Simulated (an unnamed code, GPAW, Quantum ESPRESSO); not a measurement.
**AlFe: valence-band photoemission**

What would valence photoemission of AlFe look like, and what sets its shape?

Program: unnamed code, Quantum ESPRESSO 7.5 and GPAW 26.7.0. Level of theory: DFT, PBE, plane-wave PAW, default files, scalar-relativistic, in the first sound run; inputs show where later runs differ. Results are calculated unless marked as measured.

Report form: the programs' logs are mostly left out.

**1. Starting point**

It takes space group Pm-3m (No. 221, cubic). The conventional cell has a = 2.910 Å, b = 2.910 Å, c = 2.910 Å, α = 90.00°, β = 90.00°, γ = 90.00°. Nearest to Fe lie 8 Al at 2.52 Å. Al has 8 Fe at 2.52 Å nearest. Farther neighbours are not listed.

Coordinates:

```cif
data_structure
_symmetry_space_group_name_H-M 'Pm-3m'
_symmetry_Int_Tables_number 221
_cell_length_a 2.9100
_cell_length_b 2.9100
_cell_length_c 2.9100
_cell_angle_alpha 90.000
_cell_angle_beta 90.000
_cell_angle_gamma 90.000
_cell_volume 24.64
loop_
_atom_site_label
_atom_site_type_symbol
_atom_site_symmetry_multiplicity
_atom_site_Wyckoff_symbol
_atom_site_fract_x
_atom_site_fract_y
_atom_site_fract_z
_atom_site_occupancy
Fe1 Fe 1 b 0.50000 0.50000 0.50000 1
Al1 Al 1 a 0.00000 0.00000 0.00000 1
```

**2. Self-consistent run, DOS and bands**

First the ground state, then the DOS by atom and shell, which the cross sections turn into spectra. The DOS is taken on a denser mesh than the density.

input.yaml reads:

```yaml
crystal:
  lattice:
    - [2.91, 0.0, 0.0]
    - [0.0, 2.91, 0.0]
    - [0.0, 0.0, 2.91]
  atoms:
    - { symbol: Fe, position: [0.5, 0.5, 0.5], spin: 3.0 }
    - { symbol: Al, position: [0.0, 0.0, 0.0] }
magnetization:
  spin_polarized: true
kpoints:
  mp_grid: { grid: [14, 14, 14] }
  band_path:
    path:
      - [[0.0, 0.0, 0.0], [0.0, 0.5, 0.0], [0.5, 0.5, 0.0], [0.0, 0.0, 0.0], [0.5, 0.5, 0.5], [0.0, 0.5, 0.0]]
      - [[0.5, 0.5, 0.5], [0.5, 0.5, 0.0]]
    npoints: 15
scf:
  occupations: { method: fermi_dirac, width: 0.05 }
  n_extra_bands: 8
hamiltonian:
  xc: pbe
  pseudopotentials: { kind: paw }
output:
  forces: true
  stress: true
  dos:
    projected: true
    de: 0.05
    e_range: [-30, 12]
    nscf_kmesh: { grid: [22, 22, 22] }
  fatbands: true
  write_density: true
  write_potential: true
  elf: true
  volumetric_format: npy
```

Started as:

```bash
> dft run input.yaml --threads 4 --pin off --max-ram 8192MiB --backend cpu --events-out ev --progress --plain --runs-dir out
```

Elapsed: 4.1 s, on 4 threads of INTEL XEON PLATINUM 8581C at 2.10GHz (Emerald Rapids), shared host; peak memory 0.42 GiB.

Numbers from this step:

| Property | Result |
| --- | --- |
| free energy | -5018.6127 eV |
| energy at zero smearing | -5018.6027 eV |
| smearing term TS | 0.01994 eV |
| Fermi energy | 13.50 eV |
| magnetization | 0.7008 μB |
| absolute magnetization | 0.8151 μB |
| site moments | 0.7418, -0.03045 μB |
| symmetry operations | 48 |
| pressure | -5.971 GPa |
| zero of energy | Fermi level |
| share of occupied states in no projected shell | 0.0144 of the occupied states in the window |
| DOS at the Fermi level | 2.314 states/eV/cell |

The electronic bands at the labelled points (eV, zero at the Fermi level; # counts the bands kept):

| point | up #4 | up #5 | up #6 | up #7 | down #4 | down #5 | down #6 | down #7 |
| --- | --- | --- | --- | --- | --- | --- | --- | --- |
| Γ | -0.42 | -0.42 | -0.42 | 6.08 | 0.43 | 0.43 | 0.43 | 6.10 |
| 0.47 of the way | -0.87 | -0.87 | -0.37 | 2.24 | -0.09 | -0.09 | 0.48 | 2.48 |
| X | -1.33 | -1.33 | -0.31 | 0.80 | -0.59 | -0.59 | 0.56 | 1.31 |
| 0.47 of the way | -1.64 | -1.23 | -0.69 | 0.74 | -1.14 | -0.47 | 0.13 | 1.25 |
| M | -2.13 | -1.10 | -1.10 | 0.38 | -2.14 | -0.32 | -0.32 | 0.93 |
| 0.53 of the way | -1.28 | -0.85 | -0.73 | 2.42 | -0.66 | -0.07 | 0.09 | 2.66 |
| Γ | -0.42 | -0.42 | -0.42 | 6.08 | 0.43 | 0.43 | 0.43 | 6.10 |
| 0.47 of the way | -1.31 | -1.10 | -1.10 | 3.52 | -0.67 | -0.46 | -0.46 | 3.81 |
| R | 0.42 | 0.42 | 2.85 | 2.85 | 0.97 | 0.97 | 2.91 | 2.91 |
| 0.53 of the way | -1.27 | -1.07 | -0.36 | 0.84 | -0.84 | -0.36 | 0.23 | 1.36 |
| X | -1.33 | -1.33 | -0.31 | 0.80 | -0.59 | -0.59 | 0.56 | 1.31 |
| jump to R | 0.42 | 0.42 | 2.85 | 2.85 | 0.97 | 0.97 | 2.91 | 2.91 |
| 0.53 of the way | -1.47 | 0.40 | 0.49 | 0.49 | -1.12 | 0.89 | 0.89 | 0.95 |
| M | -2.13 | -1.10 | -1.10 | 0.38 | -2.14 | -0.32 | -0.32 | 0.93 |

Of the projections kept (Fe s, Fe d, Al s, Al p, not projected), the largest for each band there; the rest of the weight can lie on other orbitals:

| point | up #4 | up #5 | up #6 | up #7 | down #4 | down #5 | down #6 | down #7 |
| --- | --- | --- | --- | --- | --- | --- | --- | --- |
| Γ | Fe d 1.00 | Fe d 1.00 | Fe d 1.00 | Al p 0.96 | Fe d 0.99 | Fe d 0.99 | Fe d 0.99 | Al p 0.96 |
| X | Fe d 0.96 | Fe d 0.96 | Fe d 1.00 | Fe d 0.84 | Fe d 0.94 | Fe d 0.94 | Fe d 1.00 | Fe d 0.86 |
| M | Al p 0.97 | Fe d 0.99 | Fe d 0.99 | Fe d 1.00 | Al p 0.97 | Fe d 0.98 | Fe d 0.98 | Fe d 1.00 |
| Γ | Fe d 1.00 | Fe d 1.00 | Fe d 1.00 | Al p 0.96 | Fe d 0.99 | Fe d 0.99 | Fe d 0.99 | Al p 0.96 |
| R | Fe d 1.00 | Fe d 1.00 | not projected 1.00 | not projected 1.00 | Fe d 1.00 | Fe d 1.00 | not projected 1.00 | not projected 1.00 |
| X | Fe d 0.96 | Fe d 0.96 | Fe d 1.00 | Fe d 0.84 | Fe d 0.94 | Fe d 0.94 | Fe d 1.00 | Fe d 0.86 |

The DOS has structure finer than the step of the table below, so its rows give means over 1 eV, whole bins alone (the curve runs from -11.7 to 12.0 eV). Peaks (eV: height): total -2.1: 2.51, -1.4: 2.80, -1.0: 4.48, -0.3: 3.93; Fe 3d -1.9: 1.75, -1.4: 2.52, -1.0: 4.08, -0.3: 3.54; Al 3p -2.9: 0.571, -2.1: 0.806, 1.4: 0.319, 6.6: 0.479; Al 3s -6.1: 0.213, 4.4: 0.350; Fe 4s -3.2: 0.0884, -1.0: 0.0732, 3.9: 0.219, 7.7: 0.141.

* holds the states left over by the projection beside any projected weight of its own. The DOS by E, zero at the Fermi level; means over each step; values in states/eV/cell:

| E (eV) | total | Fe 3d | Al 3p | Al 3s | Fe 4s | Fe 4p* |
| --- | --- | --- | --- | --- | --- | --- |
| -11 | 0 | 0 | 0 | 0 | 0 | 0 |
| -10 | 0.0696 | 6.0e-5 | 0.00984 | 0.0259 | 0.0336 | 1.9e-4 |
| -9 | 0.189 | 0.00120 | 0.0554 | 0.0650 | 0.0658 | 0.00124 |
| -8 | 0.272 | 0.00603 | 0.105 | 0.0922 | 0.0660 | 0.00287 |
| -7 | 0.363 | 0.0201 | 0.149 | 0.130 | 0.0586 | 0.00509 |
| -6 | 0.495 | 0.0657 | 0.185 | 0.194 | 0.0414 | 0.00822 |
| -5 | 0.627 | 0.189 | 0.217 | 0.179 | 0.0351 | 0.00783 |
| -4 | 0.618 | 0.218 | 0.254 | 0.0896 | 0.0482 | 0.00781 |
| -3 | 1.42 | 0.781 | 0.491 | 0.0710 | 0.0608 | 0.0183 |
| -2 | 2.04 | 1.51 | 0.461 | 0.0136 | 0.0176 | 0.0412 |
| -1 | 3.29 | 2.99 | 0.173 | 0.00772 | 0.0552 | 0.0609 |
| 0 | 2.43 | 2.18 | 0.149 | 0.00672 | 0.0272 | 0.0652 |
| 1 | 1.13 | 0.841 | 0.201 | 0.0200 | 0.0346 | 0.0350 |
| 2 | 0.711 | 0.367 | 0.233 | 0.0393 | 0.0189 | 0.0529 |
| 3 | 0.363 | 0.103 | 0.130 | 0.0273 | 0.0514 | 0.0515 |
| 4 | 0.977 | 0.219 | 0.197 | 0.253 | 0.188 | 0.120 |
| 5 | 0.874 | 0.147 | 0.269 | 0.249 | 0.0997 | 0.109 |
| 6 | 0.887 | 0.102 | 0.387 | 0.178 | 0.0975 | 0.122 |
| 7 | 0.951 | 0.0824 | 0.462 | 0.0990 | 0.123 | 0.184 |
| 8 | 0.864 | 0.0483 | 0.358 | 0.0606 | 0.134 | 0.263 |
| 9 | 0.772 | 0.0294 | 0.256 | 0.0474 | 0.0960 | 0.343 |
| 10 | 1.04 | 0.0244 | 0.276 | 0.0359 | 0.0932 | 0.612 |
| 11 | 0.726 | 0.0135 | 0.187 | 0.0196 | 0.0603 | 0.445 |

Sums over each group's atoms; a table of it gives point samples, which can step over narrow peaks. Table of DOS of the group by E, zero at the Fermi level; values in states/eV:

| E (eV) | Fe1: Fe 3d | Al2: Al 3p | Al2: Al 3s | Fe1: Fe 4s |
| --- | --- | --- | --- | --- |
| -10 | 2.4e-5 | 0.00728 | 0.0294 | 0.0400 |
| -8 | 0.00572 | 0.105 | 0.0919 | 0.0663 |
| -6 | 0.0615 | 0.182 | 0.204 | 0.0393 |
| -4 | 0.204 | 0.246 | 0.0853 | 0.0469 |
| -2 | 1.63 | 0.573 | 0.00898 | 0.0113 |
| 0 | 2.14 | 0.148 | 0.00611 | 0.0220 |
| 2 | 0.324 | 0.233 | 0.0401 | 0.0169 |
| 4 | 0.249 | 0.204 | 0.302 | 0.207 |
| 6 | 0.100 | 0.390 | 0.179 | 0.0965 |
| 8 | 0.0473 | 0.357 | 0.0590 | 0.136 |
| 10 | 0.0251 | 0.288 | 0.0364 | 0.0989 |

This run's widths, added to any smearing of the DOS itself: Gaussian 0.6 eV, Lorentzian 0.1 eV plus 0.05 an eV of depth. Table of intensity by binding energy, zero at the Fermi level; values in % of the maximum within 13 eV:

| binding energy (eV) | 21.2 eV | 60 eV | 400 eV | 1486.7 eV | 8047.8 eV |
| --- | --- | --- | --- | --- | --- |
| -1.0 | 1.61 | 1.61 | 1.61 | 1.65 | 2.01 |
| -0.5 | 6.17 | 6.16 | 6.16 | 6.20 | 6.45 |
| 0.0 | 47.4 | 47.3 | 47.3 | 47.3 | 46.1 |
| 0.5 | 93.7 | 93.7 | 93.7 | 93.7 | 92.5 |
| 1.0 | 96.0 | 96.0 | 96.0 | 96.1 | 97.7 |
| 1.5 | 65.7 | 65.6 | 65.7 | 66.1 | 70.1 |
| 2.0 | 50.0 | 49.7 | 49.8 | 50.5 | 52.7 |
| 2.5 | 38.2 | 37.8 | 38.0 | 39.5 | 50.6 |
| 3.0 | 27.0 | 26.5 | 26.9 | 29.6 | 57.5 |
| 3.5 | 16.3 | 15.9 | 16.3 | 19.3 | 52.1 |
| 4.0 | 9.61 | 9.23 | 9.64 | 12.6 | 44.0 |
| 4.5 | 8.22 | 7.80 | 8.29 | 11.7 | 46.5 |
| 5.0 | 7.39 | 6.90 | 7.50 | 11.6 | 52.0 |
| 5.5 | 5.45 | 4.94 | 5.58 | 9.88 | 52.8 |
| 6.0 | 3.78 | 3.28 | 3.93 | 8.31 | 52.9 |
| 6.5 | 2.68 | 2.23 | 2.83 | 6.93 | 50.5 |
| 7.0 | 1.95 | 1.57 | 2.09 | 5.71 | 46.1 |
| 7.5 | 1.48 | 1.15 | 1.61 | 4.89 | 42.9 |
| 8.0 | 1.14 | 0.865 | 1.28 | 4.26 | 40.1 |
| 8.5 | 0.890 | 0.657 | 1.03 | 3.71 | 37.0 |
| 9.0 | 0.685 | 0.497 | 0.818 | 3.15 | 33.0 |
| 9.5 | 0.505 | 0.366 | 0.620 | 2.47 | 26.8 |
| 10.0 | 0.332 | 0.249 | 0.407 | 1.57 | 17.0 |
| 10.5 | 0.199 | 0.162 | 0.230 | 0.730 | 7.31 |
| 11.0 | 0.138 | 0.120 | 0.151 | 0.374 | 3.23 |
| 11.5 | - | 0.0994 | 0.118 | 0.252 | 1.93 |

Maxima picked by a test of local sharpness, so broad peaks and shoulders can be missing; peaks within 0.45 eV of a curve's cut are left out. Valence peaks, by row:

| photon energy (eV) | binding energy (eV) | height (% of the maximum within 13 eV) | main shell | its share (%) |
| --- | --- | --- | --- | --- |
| 21.2 | 0.8 | 100 | Fe 3d | 99.25 |
| 60 | 0.8 | 100 | Fe 3d | 99.56 |
| 400 | 0.8 | 100 | Fe 3d | 99.31 |
| 1487 | 0.8 | 100 | Fe 3d | 97.59 |
| 8048 | 3.1 | 58.15 | Fe 4s | 38.23 |
| 8048 | 0.85 | 100 | Fe 3d | 76.22 |

Shapes are the site's partial DOS without matrix elements, which overweights lines from ligand s bands. Table of intensity by emission energy less the core level's binding energy, zero at the Fermi level; read off at these points; values in % of the unpolarised maximum:

| emission energy less the core level's binding energy (eV) | Fe L-alpha | Al K-beta | Al L2,3 |
| --- | --- | --- | --- |
| -11.50 | 0.223 | 1.50 | 1.71 |
| -11.00 | 0.252 | 2.03 | 2.93 |
| -10.50 | 0.288 | 3.08 | 6.76 |
| -10.00 | 0.335 | 5.19 | 15.3 |
| -9.50 | 0.402 | 8.59 | 25.4 |
| -9.00 | 0.500 | 12.9 | 33.8 |
| -8.50 | 0.645 | 17.5 | 41.4 |
| -8.00 | 0.860 | 22.3 | 49.2 |
| -7.50 | 1.18 | 26.9 | 58.2 |
| -7.00 | 1.68 | 31.4 | 70.1 |
| -6.50 | 2.46 | 35.5 | 86.6 |
| -6.00 | 3.70 | 39.5 | 98.6 |
| -5.72 | 4.67 | 41.7 | 100.0 |
| -5.50 | 5.55 | 43.5 | 99.5 |
| -5.00 | 7.63 | 47.1 | 92.6 |
| -4.50 | 9.41 | 51.5 | 72.6 |
| -4.00 | 12.4 | 60.7 | 53.3 |
| -3.50 | 19.6 | 78.1 | 45.2 |
| -3.00 | 30.5 | 94.5 | 39.0 |
| -2.50 | 43.2 | 99.9 | 25.0 |
| -2.00 | 57.0 | 87.6 | 10.6 |
| -1.50 | 75.9 | 60.0 | 5.14 |
| -1.00 | 97.2 | 44.9 | 5.42 |
| -0.82 | 99.9 | 42.2 | 5.79 |
| -0.50 | 92.9 | 37.2 | 5.85 |
| 0.00 | 54.7 | 23.2 | 3.31 |
| 0.50 | 17.9 | 9.47 | 0.962 |
| 1.00 | 5.99 | 4.33 | 0.523 |

Shapes are the site's partial DOS without matrix elements, which overweights lines from ligand s bands. Emission peaks, by row:

| line | energy (eV) | height (%) |
| --- | --- | --- |
| Fe L-alpha | -0.8 | 100 |
| Al K-beta | -2.5 | 100 |
| Al L2,3 | -5.7 | 100 |
| Al L2,3 | -0.65 | 5.976 |

Spin density in the ac plane at fractional y = 0.000, with atoms of Al within 0.2 Å of it.

Ten even steps from '0' (-8.16 × 1e-3 e/Å³) to '9' (0.79 × 1e-3 e/Å³):
```
777410011001477
775311122111357
443222344322234
111234555543211
001245677654210
001356899865310
012457999975421
012457999975421
001356899865310
001245677654210
111234555543211
443222344322234
775311122111357
777410011001477
877410000001477
```
Columns run along a (2.9 Å), rows up along c (2.9 Å). Atoms in or near the plane, at fractional coordinates: Al at (0.00, 0.00).

Valence density in the ac plane at fractional y = 0.000, with atoms of Al within 0.2 Å of it. It is the smooth field of the valence electrons, not physical close to the nuclei.

Values in e/Å³, 15 rows by 15 columns:
```
0.06 0.07 0.09 0.14 0.20 0.23 0.23 0.22 0.22 0.23 0.23 0.20 0.14 0.09 0.07
0.08 0.09 0.12 0.18 0.22 0.24 0.23 0.22 0.22 0.23 0.24 0.22 0.18 0.12 0.09
0.13 0.14 0.18 0.22 0.24 0.24 0.24 0.23 0.23 0.24 0.24 0.24 0.22 0.18 0.14
0.20 0.20 0.22 0.24 0.25 0.25 0.24 0.23 0.23 0.24 0.25 0.25 0.24 0.22 0.20
0.23 0.23 0.24 0.24 0.25 0.24 0.24 0.24 0.24 0.24 0.24 0.25 0.24 0.24 0.23
0.23 0.23 0.23 0.24 0.24 0.24 0.24 0.25 0.25 0.24 0.24 0.24 0.24 0.23 0.23
0.22 0.22 0.22 0.23 0.23 0.24 0.25 0.25 0.25 0.25 0.24 0.23 0.23 0.22 0.22
0.22 0.22 0.22 0.23 0.23 0.24 0.25 0.25 0.25 0.25 0.24 0.23 0.23 0.22 0.22
0.23 0.23 0.23 0.24 0.24 0.24 0.24 0.25 0.25 0.24 0.24 0.24 0.24 0.23 0.23
0.23 0.23 0.24 0.24 0.25 0.24 0.24 0.24 0.24 0.24 0.24 0.25 0.24 0.24 0.23
0.20 0.20 0.22 0.24 0.25 0.25 0.24 0.23 0.23 0.24 0.25 0.25 0.24 0.22 0.20
0.13 0.14 0.18 0.22 0.24 0.24 0.24 0.23 0.23 0.24 0.24 0.24 0.22 0.18 0.14
0.08 0.09 0.12 0.18 0.22 0.24 0.23 0.22 0.22 0.23 0.24 0.22 0.18 0.12 0.09
0.06 0.07 0.09 0.14 0.20 0.23 0.23 0.22 0.22 0.23 0.23 0.20 0.14 0.09 0.07
0.07 0.06 0.08 0.13 0.20 0.23 0.23 0.22 0.22 0.23 0.23 0.20 0.13 0.08 0.06
```
Columns run along a (2.9 Å), rows up along c (2.9 Å). Atoms in or near the plane, at fractional coordinates: Al at (0.00, 0.00).

ELF in the ac plane at fractional y = 0.000, with atoms of Al within 0.2 Å of it. It is the smooth field of the valence electrons, not physical close to the nuclei.

Ten even steps from '_' (0.01) to '@' (0.54):
```
::..__..**@@@@@@@@@@@@**..__..
______--##@@@@@@@@@@@@##--____
....--##@@@@@@%%%%@@@@@@##--..
++**##@@@@@@@@%%%%@@@@@@@@##**
%%@@@@@@@@@@%%%%%%%%@@@@@@@@@@
@@@@@@@@@@%%%%%%%%%%%%@@@@@@@@
@@@@@@%%%%%%%%####%%%%%%%%@@@@
@@@@@@%%%%%%%%####%%%%%%%%@@@@
@@@@@@@@@@%%%%%%%%%%%%@@@@@@@@
%%@@@@@@@@@@%%%%%%%%@@@@@@@@@@
++**##@@@@@@@@%%%%@@@@@@@@##**
....--##@@@@@@%%%%@@@@@@##--..
______--##@@@@@@@@@@@@##--____
::..__..**@@@@@@@@@@@@**..__..
--::__..++%%@@@@@@@@%%++..__::
```
Columns run along a (2.9 Å), rows up along c (2.9 Å). Atoms in or near the plane, at fractional coordinates: Al at (0.00, 0.00).

Recipe: projected DOS times atomic cross section and asymmetry factor (unpolarised light, 45° from the beam), occupied states only, Fermi edge at 77 K, a Lorentzian width of 0.1 eV growing by 0.05 eV per eV of binding energy, and a resolution of 0.6 eV. Curves are cut 10 eV under the photon energy, above any shell that the free atom's threshold puts out of reach, or at the lower edge of the window: 11.2 eV at 21.2 eV, 11.8 eV at 60 eV, 11.8 eV at 400 eV, 11.8 eV at 1486.7 eV and 11.8 eV at 8047.8 eV. A star in tables and legends marks shells that hold the states left over by the projection (1.4 % of the filled ones), a stand-in for orbitals that the files don't project on. Matrix elements of the solid and inelastic losses aren't modelled, nor non-dipole terms, which matter above 3 keV.

Share of each shell in the spectrum's area (%), by photon energy:

| shell | 21.2 eV | 60 eV | 400 eV | 1486.7 eV | 8047.8 eV |
| --- | --- | --- | --- | --- | --- |
| Fe 4s | 0.3 | 0.2 | 0.7 | 4.1 | 32.5 |
| Fe 3d | 95.8 | 97.4 | 95.7 | 85.2 | 33.0 |
| Al 3s | 1.4 | 0.8 | 1.8 | 7.7 | 31.0 |
| Al 3p | 2.3 | 1.7 | 1.8 | 2.6 | 2.4 |

At this lattice the functional leaves a pressure of -6.0 GPa, which narrows the bands against the functional's own equilibrium. At the Fermi level the DOS is 2.31 states/eV a cell, and on the broadened curves Fe 3d holds 89 % of the total there.

(Part 1 of 3 ends here.)

[Logs are printed without paths, hosts, clocks, repeated set-up lines and the standing remarks that a program may print on its own settings, such as how far it seeks lower states.]

[Hosts, paths, dates, database ids (printed as entryN), source tags and the programs' standing remarks are cut or masked in the printed files.]

[Maps of the electrostatic potential energy from the unnamed code leave out the sawtooth potential of an applied field or a dipole correction, so their vacuum need not be flat; work functions include it.]

[Peak lists hold at most the 14 tallest peaks of each spectrum; further lines can be left out.]
